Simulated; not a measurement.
# Charge state −1 of B_Al in Al2O3 (R-3c), part 2 of 2

Wanted: the geometry of B_Al at charge −1 in Al2O3 (R-3c), and the states that it brings. We take a cell of 80 host atoms with 1 Al taken out and 1 B put in.

Plane-wave PAW DFT, PBEsol; relaxation and single points of a defect supercell at fixed charge in a uniform background.

So far: The starting structure; Geometry, PBEsol.

### 3. Levels and charges at this geometry

Level of this step: plane-wave PAW DFT, PBEsol; single point of a charged defect supercell on the structure relaxed with PBEsol; PAW set soft_1.

The relaxed structure is kept and the sampling changed to a 2×2×2 shifted mesh. This run also reports how far each state near the gap is spread, and the spin density at the nuclei.

The sampling is now a 2×2×2 shifted mesh.

qm1_M1.point/input.yaml

```yaml
crystal:
  checkpoint: "../qm1_M1.relax.run"
  host: checkpoint
total_charge: -1
basis:
  ecutwfc: 420
  xc_grid: 2
hamiltonian:
  xc: pbesol
  pseudopotentials: { kind: paw, paw: { folder: soft_1 }, xc_functional: pbe }
kpoints:
  mp_grid: { grid: [2, 2, 2], shift: [0.5, 0.5, 0.5] }
magnetization:
  spin_polarized: true
  initial_magnetization: 1
  spin_locking: { lock_magnetization: hard }
scf:
  occupations: { method: fermi_dirac, width: 0.01 }
  max_iter: 60
output:
  forces: true
  eigenvalues: true
  charged_corrections:
    epsilon: [3.29, 3.29, 3.26]
    static_epsilon: [9.66, 9.66, 11.75]
    defect_position: [0.426023, 0.426023, 0.426023]
  eigenstates: { localisation: true }
  populations: true
  efg: {}
  band_densities: [{ bands: [v1, v1] }, { bands: [c1, c1] }]
  write_density: true
  write_potential: true
  volumetric_format: npy
  elf: true
checkpoint:
  read: "../qm1_M1.relax.run"
  write: "../qm1_M1.point.run"
  compress: false
  write_wavefunctions: false
  write_every: 100000
```

On the command line:

```
$ dft run input.yaml --threads 4 --pin off --max-ram 7536MiB --backend cpu --events-out ev --progress --plain --runs-dir out
```

Numbers of over 12 decimals in the logs are rounded to 6 here.

Log:

```text
[...]
crystal.checkpoint: the structure is that of <dir>, a `relax` run, at its step 10: its result, under pbesol at a charge of -1 e; 80 atoms read, 0 with a starting moment; crystal.structure_sha256 for this input is
[...]
Crystal: 80 atoms, lattice volume = 684.717 Å³
Basis set: ecut = 420 eV, 13355 PW (Γ), exchange–correlation on 144×144×144 points (8 copies of the dense FFT grid, shifted against one another)
Bands: 273, of which v1, the nominal top of the filled ones, is band 193 counted from 1 (192 counted from 0)
Symmetry: 1 space group operations
[...]
k-points: 4 of 8 (time reversal used)
[...]
Starting moments: Σ|m| = 1 μB on 80 of 80 sites; this step starts from the density that it was given
[...]
iter 1 solved again at ethr=4.78e-6 eV; its pass at ethr=3.10e-3 eV (dr2=1.84e-2 eV) is discarded
[...]
SCF iter   7: F=-43442.577316 eV  HF=-43442.577316 eV  |F-HF|=2.71e-9  |Δ(HF+E_count)|=   2.61e-8  Δρ=6.89e-7 (↑6.86e-7 ↓6.89e-7)  dr2=7.55e-9  dr2_m=6.22e-10  M=1.000 μB ∫|m|=1.043 μB  ethr=2.60e-11  ⟨swp⟩=7.8  Hψ=10598  notcnv=0
SCF 1 converged in 7 iterations: F = -43442.577316 eV  dr2 = 7.55e-9
[...]
SCF converged after 7 iterations
Stability checked in part: among states of this total moment the steps that led to this state did not find it unstable. No probe was made; neither looks for a lower state of another moment (fixed_total_moment; see scf.lower_state_search)
Magnetization: 1.0000 μB (193.0000 up, 192.0000 down)
Absolute magnetization: 1.0464 μB (∫|ρ↑−ρ↓|, with the PAW one-centre terms)
[...]
Per-site moments (μB) at R_I (Å): [(-0.000209623, 0.765034), (0.236602, 0.627110), (0.000309882, 0.763428), [... 77 left out ...]
Free energy (F): -43442.577316 eV
[...]
Internal energy: -43442.577316 eV  (E = F + TS)
E sigma→0 (E₀):  -43442.577316 eV
Fermi energy:    13.436574 (↑ 13.486698, ↓ 10.811132) eV
[...]
--- Forces (eV/Å), atoms counted from 1 ---
  atom   1  Al     0.00008639     0.00067359     0.09045621
  atom   2  B     -0.00038234    -0.00034549    -0.06346045
  [... 15 atoms left out ...]
  atom  18  O      0.01141697    -0.04980169    -0.05280500
  [... 1 atom left out ...]
  atom  20  O     -0.10145362    -0.11777426     0.09799681
  [... 4 atoms left out ...]
  atom  25  O     -0.04932971     0.01509565    -0.05308593
  atom  26  O     -0.05058895     0.14393581     0.09761920
  [... 6 atoms left out ...]
  atom  33  Al     0.06821279     0.02426608     0.01941602
  [... 13 atoms left out ...]
  atom  47  O      0.03687162     0.03450836    -0.05183871
  [... 1 atom left out ...]
  atom  49  O      0.15411888    -0.02891335     0.09764018
  [... 13 atoms left out ...]
  atom  63  Al    -0.01238165    -0.07214484     0.01899789
  [... 17 atoms left out ...]
  max |Σ_I F_I| component: 1.39e-6 eV/Å
--- PAW observables at the nuclei: V_zz in 10²¹ V/m², potentials from the cell's mean, atoms counted from 1 ---
  atom   1  Al V_zz =    +0.749780   η = 0.0008   by run symmetry: allowed
            electrostatic potential = -1231.884237 V   contact ρ = 10081.453594 e/Å³   contact ρ_s (e/Å³): all electrons -0.015520, valence -0.015608
  atom   2  B  V_zz =    -2.362272   η = 0.0003   by run symmetry: allowed
[...]
atom  18  O  V_zz =    -5.739527   η = 0.4718   by run symmetry: allowed
[...]
atom  20  O  V_zz =    +6.993358   η = 0.6266   by run symmetry: allowed
[...]
atom  25  O  V_zz =    -5.739200   η = 0.4717   by run symmetry: allowed
[...]
atom  26  O  V_zz =    +6.991540   η = 0.6269   by run symmetry: allowed
[...]
atom  33  Al V_zz =    -1.916836   η = 0.7442   by run symmetry: allowed
[...]
atom  47  O  V_zz =    -5.739704   η = 0.4720   by run symmetry: allowed
[...]
atom  49  O  V_zz =    +6.993612   η = 0.6266   by run symmetry: allowed
[...]
atom  63  Al V_zz =    -1.916394   η = 0.7444   by run symmetry: allowed
[...]
F Makov-Payne    = n/a  (the rows are of the electrons' constant alone; dft place-levels tells what screens the charge)
[...]
--- Band table (eV; the first three rows and the last of 8) ---
[...]
[... further k-points left out ...]
--- Löwdin populations: 80 sites ---
  site symbol       q [e]    m [muB]
     0     Al      1.7557     0.0052
     1      B      2.7190     0.7449
  [... 15 atoms left out ...]
    17      O      6.8156     0.0210
  [... 1 atom left out ...]
    19      O      6.5797     0.0118
  [... 4 atoms left out ...]
    24      O      6.8156     0.0210
    25      O      6.5798     0.0118
  [... 6 atoms left out ...]
    32     Al      1.7412     0.0013
  [... 13 atoms left out ...]
    46      O      6.8156     0.0210
  [... 1 atom left out ...]
    48      O      6.5797     0.0118
  [... 13 atoms left out ...]
    62     Al      1.7412     0.0013
  [... 17 atoms left out ...]
  spilling = 0.007897 (of n_electrons = 385.000000)
--- Band densities, each state counted as filled ---
  window                                       electrons  max residual (eV)  cut levels
  bands: [v1, v1]                    1.000000 + 1.000000             4.1e-4           0
  bands: [c1, c1]                    1.000000 + 1.000000             3.1e-4           0
```

It took 2.8 min on 4 threads of Arm Neoverse V1, shared host; peak memory 3.9 GiB; 10 min of CPU time.

Under PBEsol at a 2×2×2 shifted mesh the largest force component on this structure is 0.15 eV/Å, so it isn't at rest in these settings.

From eigenstates.tsv, first k-point; energies on the run's zero. The participation number counts the atoms that a state is spread over, of 80; bands count from 0.

| spin | band | energy (eV) | occupation | participation | largest share on | share |
| --- | --- | --- | --- | --- | --- | --- |
| down | 186 | 7.197 | 1.00 | 27.9 | O6 | 0.08 |
| down | 187 | 7.304 | 1.00 | 32.5 | O6 | 0.07 |
| down | 188 | 7.342 | 1.00 | 24.4 | O6 | 0.10 |
| down | 189 | 7.806 | 1.00 | 8.7 | O25 | 0.19 |
| down | 190 | 7.924 | 1.00 | 6.9 | O18 | 0.21 |
| down | 191 | 7.954 | 1.00 | 7.1 | O47 | 0.21 |
| down | 192 | 13.662 | 0.00 | 77.1 | Al71 | 0.02 |
| down | 193 | 15.134 | 0.00 | 72.0 | B2 | 0.04 |
| down | 194 | 15.247 | 0.00 | 4.4 | B2 | 0.46 |
| down | 195 | 16.096 | 0.00 | 54.2 | Al71 | 0.06 |
| down | 196 | 16.334 | 0.00 | 51.8 | Al11 | 0.04 |
| up | 187 | 7.300 | 1.00 | 31.9 | O6 | 0.07 |
| up | 188 | 7.338 | 1.00 | 24.0 | O6 | 0.10 |
| up | 189 | 7.751 | 1.00 | 9.3 | O25 | 0.18 |
| up | 190 | 7.876 | 1.00 | 7.2 | O18 | 0.21 |
| up | 191 | 7.908 | 1.00 | 7.3 | O47 | 0.21 |
| up | 192 | 13.127 | 1.00 | 4.0 | B2 | 0.48 |
| up | 193 | 13.762 | 0.00 | 44.5 | B2 | 0.11 |
| up | 194 | 15.116 | 0.00 | 75.4 | Al71 | 0.02 |
| up | 195 | 16.055 | 0.00 | 54.0 | Al71 | 0.06 |
| up | 196 | 16.286 | 0.00 | 47.3 | Al11 | 0.04 |
| up | 197 | 16.316 | 0.00 | 45.0 | B2 | 0.05 |

Under PBEsol at the first k-point of a 2×2×2 shifted mesh, the highest filled state is spin up, spread over 4 of 80 atoms, and the lowest empty one, 0.53 eV above it, is spin down, spread over 77 of 80 atoms.

Löwdin populations of the atoms near the centre, and their excess over far atoms of the same element, which can also hold differences between inequivalent host sites (the log counts sites from 0):

| atom | distance from the centre (Å) | electrons | excess |
| --- | --- | --- | --- |
| B2 | 0.58 | 2.719 | - |
| O26 | 1.73 | 6.580 | -0.198 |
| O49 | 1.74 | 6.580 | -0.198 |
| O20 | 1.74 | 6.580 | -0.198 |
| O47 | 2.17 | 6.816 | 0.038 |
| O25 | 2.17 | 6.816 | 0.038 |
| O18 | 2.18 | 6.816 | 0.038 |
| Al1 | 2.45 | 1.756 | 0.001 |

The largest moments in the atoms' spheres: B2 0.24, O25 0.02, O47 0.02, O18 0.02, O26 0.01, O49 0.01 μB.

Contact couplings A = (2/3) μ0 ge μB gN μN ρs / (2S h), for each element's most abundant magnetic isotope:

| atom | isotope | distance from the centre (Å) | contact spin density (e/Å³) | A (MHz) |
| --- | --- | --- | --- | --- |
| B2 | 11B | 0.58 | 2.37 | 503.7 |
| O26 | 17O | 1.73 | 0.573 | -51.5 |
| O20 | 17O | 1.74 | 0.573 | -51.5 |
| O49 | 17O | 1.74 | 0.573 | -51.5 |
| Al54 | 27Al | 3.53 | 0.272 | 47.0 |
| Al34 | 27Al | 3.52 | 0.272 | 47.0 |
| Al64 | 27Al | 3.52 | 0.272 | 47.0 |
| O25 | 17O | 2.17 | 0.414 | -37.2 |
| O47 | 17O | 2.17 | 0.414 | -37.2 |
| O18 | 17O | 2.18 | 0.414 | -37.2 |

Spin density in the ac plane at fractional y = 0.426, through the centre, with atoms of B and O and Al within 0.45 Å of it.

Values in e/Å³, 13 rows by 16 columns, each cell a mean:
```
0.00 0.00 0.00 0.00 0.00 0.00 0.00 0.00 0.00 0.00 0.00 0.00 0.00 0.00 0.00 0.00
0.00 0.00 0.00 0.00 0.00 0.00 0.00 0.00 0.00 0.00 0.00 0.00 0.00 0.00 0.00 0.00
0.00 0.00 0.00 0.00 0.00 0.00 0.00 0.00 0.00 0.00 0.00 0.00 0.00 0.00 0.00 0.00
0.00 0.00 0.00 0.00 0.00 0.01 0.00 0.00 0.00 0.00 0.00 0.00 0.00 0.00 0.00 0.00
0.00 0.00 0.00 0.00 0.02 0.01 0.00 0.00 0.00 0.00 0.00 0.00 0.00 0.00 0.00 0.00
0.00 0.00 0.00 0.00 0.00 0.01 0.01 0.01 0.00 0.00 0.00 0.00 0.00 0.00 0.00 0.00
0.00 0.00 0.00 0.00 0.01 0.10 0.24 0.10 0.04 0.00 0.00 0.00 0.00 0.00 0.00 0.00
0.00 0.00 0.00 0.00 0.00 0.05 0.31 0.42 0.05 0.00 0.00 0.00 0.00 0.00 0.00 0.00
0.00 0.00 0.00 0.00 0.00 0.00 0.04 0.11 0.07 0.01 0.00 0.00 0.00 0.00 0.00 0.00
0.00 0.00 0.00 0.00 0.00 0.00 0.00 0.00 0.01 0.00 0.00 0.00 0.00 0.00 0.00 0.00
0.00 0.00 0.00 0.00 0.00 0.00 0.00 0.00 0.01 0.00 0.00 0.00 0.00 0.00 0.00 0.00
0.00 0.00 0.00 0.00 0.00 0.00 0.00 0.00 0.00 0.00 0.00 0.00 0.00 0.00 0.00 0.00
0.00 0.00 0.00 0.00 0.00 0.00 0.00 0.00 0.00 0.00 0.00 0.00 0.00 0.00 0.00 0.00
```
Columns run along a (10.3 Å), rows up along c (10.3 Å). Atoms in or near the plane, at fractional coordinates: B at (0.45, 0.45), O at (0.03, 0.22), O at (0.28, 0.12), Al at (0.43, 0.93), O at (0.03, 0.72), O at (0.30, 0.61), Al at (0.93, 0.43), O at (0.53, 0.20), O at (0.78, 0.13), Al at (0.93, 0.92), O at (0.53, 0.72), O at (0.78, 0.62).

ELF in the ac plane at fractional y = 0.426, through the centre, with atoms of B and O and Al within 0.45 Å of it. It is the smooth field of the valence electrons, not physical close to the nuclei.

Values, 13 rows by 16 columns, each cell a mean:
```
0.25 0.16 0.16 0.54 0.45 0.18 0.04 0.05 0.21 0.13 0.14 0.54 0.47 0.19 0.04 0.06
0.11 0.17 0.11 0.42 0.74 0.42 0.11 0.08 0.11 0.16 0.10 0.41 0.74 0.44 0.11 0.06
0.43 0.10 0.05 0.12 0.28 0.21 0.29 0.66 0.44 0.09 0.06 0.17 0.28 0.21 0.28 0.64
0.77 0.52 0.10 0.42 0.69 0.42 0.32 0.77 0.77 0.50 0.14 0.62 0.75 0.40 0.32 0.77
0.76 0.78 0.29 0.44 0.81 0.77 0.39 0.34 0.74 0.76 0.25 0.53 0.77 0.77 0.34 0.37
0.13 0.25 0.15 0.10 0.42 0.68 0.69 0.19 0.12 0.22 0.13 0.12 0.46 0.77 0.61 0.09
0.16 0.07 0.19 0.33 0.13 0.39 0.58 0.19 0.39 0.14 0.13 0.35 0.22 0.19 0.20 0.10
0.20 0.19 0.17 0.64 0.60 0.27 0.80 0.61 0.37 0.34 0.14 0.53 0.67 0.36 0.06 0.03
0.16 0.09 0.07 0.25 0.56 0.30 0.18 0.41 0.27 0.11 0.09 0.18 0.52 0.34 0.19 0.33
0.68 0.22 0.10 0.38 0.39 0.15 0.37 0.64 0.49 0.15 0.09 0.40 0.43 0.17 0.39 0.76
0.80 0.68 0.21 0.70 0.81 0.63 0.27 0.72 0.80 0.68 0.21 0.69 0.80 0.67 0.26 0.68
0.48 0.59 0.22 0.34 0.73 0.80 0.45 0.22 0.65 0.70 0.27 0.31 0.72 0.79 0.50 0.14
0.06 0.06 0.10 0.14 0.21 0.53 0.51 0.11 0.08 0.12 0.10 0.14 0.20 0.51 0.51 0.11
```
Columns run along a (10.3 Å), rows up along c (10.3 Å). Atoms in or near the plane, at fractional coordinates: B at (0.45, 0.45), O at (0.03, 0.22), O at (0.28, 0.12), Al at (0.43, 0.93), O at (0.03, 0.72), O at (0.30, 0.61), Al at (0.93, 0.43), O at (0.53, 0.20), O at (0.78, 0.13), Al at (0.93, 0.92), O at (0.53, 0.72), O at (0.78, 0.62).

Electrostatic potential energy in the ac plane at fractional y = 0.426, through the centre, with atoms of B and O and Al within 0.45 Å of it. With pseudopotentials it is smooth inside the atoms' cores, unlike the true potential.

Values in eV, 13 rows by 16 columns, each cell a mean:
```
  6  13  13  10   9  -2   8   2   5  13  13  11   9  -2   7   2
 -3  10  11   7   4   6   0   1  -3  10  11   7   4   5   0   2
  4  10  11   5  -4   1   8   2   4  10  11   5  -4   1   8   2
-17   6  12  10   1   2   8  -8 -18   6  12   9  -3   2   8  -6
 -3   2   8  11 -13 -16   8  11  -3   2   9   8 -19 -13  11  12
 13  11   9  10   9  -7   0  10  13  12  10  10   7  -3   7  12
 11  14  13  12  13  11 -12 -18   4  12  13  11   9  -3   0   1
  0  12  13   9   9  13   7 -14 -10   9  12   9   7   2   4   8
 -1  10  12   6  -3   4  13  13  10  11  11   4  -1   5   4  -2
 -1  11  13  10   1  -2   8   7   9  12  12   8  -2  -1   8  -4
-19   1  11   6 -15   1  10   0 -20   2  10   6 -17  -2  10   1
 11   8   8  10  -7 -13  11  13   7   6   7  10  -7 -14  10  13
 13  13  11  11   9   0   0   7  13  13  12  11   9   0   0   8
```
Columns run along a (10.3 Å; values clipped at the 3rd and 97th percentile), rows up along c (10.3 Å). Atoms in or near the plane, at fractional coordinates: B at (0.45, 0.45), O at (0.03, 0.22), O at (0.28, 0.12), Al at (0.43, 0.93), O at (0.03, 0.72), O at (0.30, 0.61), Al at (0.93, 0.43), O at (0.53, 0.20), O at (0.78, 0.13), Al at (0.93, 0.92), O at (0.53, 0.72), O at (0.78, 0.62).

From the caveats of place-levels on the PBEsol run of this state at a 2×2×2 shifted mesh, each cut to its opening words:

- charge −1 (1 μB): a band-filling correction moves a carrier to the host's band edge, which changes its energy by -0.003 eV
- charge −1 (1 μB): the far atoms show a dipole or second moment of the defect's charge, for which the correction takes or leaves out 0.085 eV: further moments aren't read, and [...]
- charge −1 (1 μB): its displacements don't fall off away from the defect: farther atoms stand 0.02 Å off the host's places

### 4. Summary of results

```
charge                                                                 : −1
total moment                                                           : 1.00 μB, locked in the input
energy gained in the first finished relaxation of this state as set up : 3.71 eV, from the randomly displaced start
largest displacement from the ideal sites                              : 0.58 Å
neighbours of B2                                                       : O 1.52, O 1.52, O 1.52, O 2.60, O 2.60, O 2.60 Å
move of B2 off its site                                                : 0.58 Å
highest filled state at the first k-point                              : spin up, spread over 4 of 80 atoms
lowest empty state at the first k-point                                : 0.53 eV above it, spin down, spread over 77 of 80 atoms
```

At charge −1 the cell relaxes by 3.71 eV from its start (a figure that depends in part on that start) in its first finished relaxation; after the last one (PBEsol) atoms stand up to 0.58 Å from the ideal sites; at the first k-point the highest filled state is spread over 4 of 80 atoms and the lowest empty one lies 0.53 eV above it. place-levels (PBEsol) holds charge −1 at 1 μB, and puts (0/−1) at 6.21 eV (with band filling) above the valence top, with a gap of 6.04 eV. The energy fell by 3.707 eV from the randomly displaced start; against the sites as typed, B2 ends farthest off, by 0.58 Å, once the mean shift is taken out. Against a neutral run at the same places, place-levels reads the difference in charge as narrow (0.84 Å where it is widest against the cell, wide from 1.36 Å); the carrier so read can be that of either run. What this leaves open: PBEsol makes the gap too small and tends to spread out bound carriers; force components of up to 0.15 eV/Å remain in a run at the final settings.

[Logs are printed without paths, hosts, clocks, repeated set-up lines and the standing remarks that a program may print on its own settings, such as how far it seeks lower states.]

[Hosts, paths, dates, database ids (printed as entryN), source tags and the programs' standing remarks are cut or masked in the printed files.]

[A defect's name tells the site on which it was built; relaxed atoms can leave that site.]

[For some hosts the program warned that the k-mesh of the response run may be too coarse for force constants and the static dielectric constant; such warnings are not shown here.]
